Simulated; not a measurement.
# Mg (P6_3/mmc, 2 atoms in the cell): vibrational entropy S against temperature, fitted and tested on a withheld row

System: Mg (P6_3/mmc, 2 atoms in the cell), 2 Mg in the cell. Cell as run: a = 3.179, b = 3.179, c = 5.140 Å, angles 90.0, 90.0, 120.0°, 2 atoms. From the study “Mg (P6_3/mmc, 2 atoms in the cell): from the cell to its phonons”.

Method: DFT PBEsol, scalar-relativistic, plane waves, PAW; PAW set soft_1. Settings shared by all rows: cutoff 420 eV, 18×18×10 k-mesh, 3×3×2 q-mesh, Methfessel-Paxton occupations, smearing width 0.2 eV, PAW set soft 1. These are harmonic frequencies at zero temperature: anharmonic shifts, linewidths and thermal expansion are left out.

Harmonic thermodynamic functions per atom, from the density of states. Interpolated from a 3×3×2 q mesh.

Computed values, one withheld:

```
temperature (K)  vibrational entropy S (J/mol-atom/K)
              0                                  0.00
             50                                  1.94
            100                                  9.11
            200                                 22.30
            300                                 31.52
            400                                 38.38
            500                                     ?
            600                                 48.26
            700                                 52.05
            800                                 55.35
            900                                 58.26
           1000                                 60.88
```

**Question.** What vibrational entropy S should the row at temperature = 500 K hold? Fit a suitable law to the other rows.

**Law.** At high temperature the harmonic entropy is S = 3R [ln(T/θ₀) + 1] + b/T², with kθ₀ the geometric mean of ħω, so S − 3R ln T is a straight line in 1/T² (3R = 24.943 J/(mol K), T in K). Only rows from 300 K up are used. In symbols, S − 3R ln T = c0 + c1 (10⁴/T²), with vibrational entropy S in J/mol-atom/K.

**Fit.** Least squares on 7 rows: the means are 0.0371096 for 10⁴/T² and -111.243 for S − 3R ln T; the sums about the means are Sxx = 0.00829651 and Sxy = 0.0554716. So c1 = Sxy/Sxx = 6.6861 and c0 = -111.243 − c1 × 0.0371096 = -111.491.

```
temperature (K)    10⁴/T²  S − 3R ln T  computed     fit  computed − fit
            300   0.11111    -110.7517     31.52  31.524          -0.004
            400    0.0625    -111.0675     38.38  38.374           0.006
            600  0.027778    -111.3012     48.26  48.256           0.004
            700  0.020408    -111.3562     52.05  52.052          -0.002
            800  0.015625    -111.3869     55.35  55.350           0.000
            900  0.012346    -111.4149     58.26  58.266          -0.006
           1000      0.01    -111.4229     60.88  60.879           0.001
```

The intercept is 3R (1 − ln θ₀), so θ₀ = exp(1 − c0/3R) = 237 K, or 165 cm⁻¹.

**Prediction.** At temperature = 500 K, 10⁴/T² = 0.04, the fit gives S − 3R ln T = -111.2236, so the law predicts 43.790 J/mol-atom/K. The computed value is 43.79 J/mol-atom/K, within one unit of its last digit of the prediction. The row lies between fitted rows, so this is an interpolation.

Run time: 64 s on 8 threads of Arm Neoverse V1, shared host (DFPT phonons, PBEsol, Mg, 2 atoms, k-mesh 18×18×10, cutoff 420 eV, q-mesh 3×3×2).

[Logs are printed without paths, hosts, clocks, repeated set-up lines and the standing remarks that a program may print on its own settings, such as how far it seeks lower states.]

[Hosts, paths, dates, database ids (printed as entryN), source tags and the programs' standing remarks are cut or masked in the printed files.]
